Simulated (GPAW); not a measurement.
Two runs on TlBr (Fm-3m).

```xyz
2
Lattice="0.0000 3.3420 3.3420 3.3420 0.0000 3.3420 3.3420 3.3420 0.0000" Properties=species:S:1:pos:R:3 pbc="T T T"
Tl    0.0000    0.0000    0.0000
Br    3.3420    3.3420    3.3420
```

The cell and positions are those that the Materials Project relaxed with its own functionals (PBE, PBE+U or r2SCAN), kept fixed. This is not the form that TlBr usually takes at ambient conditions. Spin-orbit coupling is left out unless a run names it.

The first (GPAW, G0W0 on LDA, PAW, 4×4×4 mesh, 159 bands, screening to 96 eV, Godby-Needs plasmon pole) moved the gap on the mesh from 1.92 eV to 3.04 eV.

**Question.** What gap does the second give (GPAW, one-shot HSE06 on LDA, PAW, 4×4×4 mesh, static)?

2.78 eV, that is −0.27 eV from the first. A hybrid holds a fixed share of exchange, and no screening is computed.

Measured cost of this study's runs, whether or not they are used above (GPAW, TlBr, 2 atoms, cutoff 450 eV), all on 4 MPI ranks of Arm Neoverse V1, shared host:

| run | level | k-mesh | bands | screening cutoff | frequencies | wall time |
| --- | --- | --- | --- | --- | --- | --- |
| SCF | LDA | 6×6×6 | – | – | – | 4.9 s |
| states at fixed density | LDA | 4×4×4 | 353 | – | – | 14 s |
| G0W0 | LDA | 4×4×4 | 159 | 96 eV | plasmon pole | 44 s |
| hybrid levels | HSE06 on LDA | 4×4×4 | – | – | – | 3.6 s |

Each time is that of one step. Some steps read the files of earlier runs, which need not all be listed here.

[Paths, hosts, dates, memory and timing lines, banners, echoed tables and standing remarks are left out of the program output.]

[Logs are printed without paths, hosts, clocks, repeated set-up lines and the standing remarks that a program may print on its own settings, such as how far it seeks lower states.]

[Runs of the session that timed out or met a known fault of the program may be left out.]

[Hosts, paths, dates, database ids (printed as entryN), source tags and the programs' standing remarks are cut or masked in the printed files.]
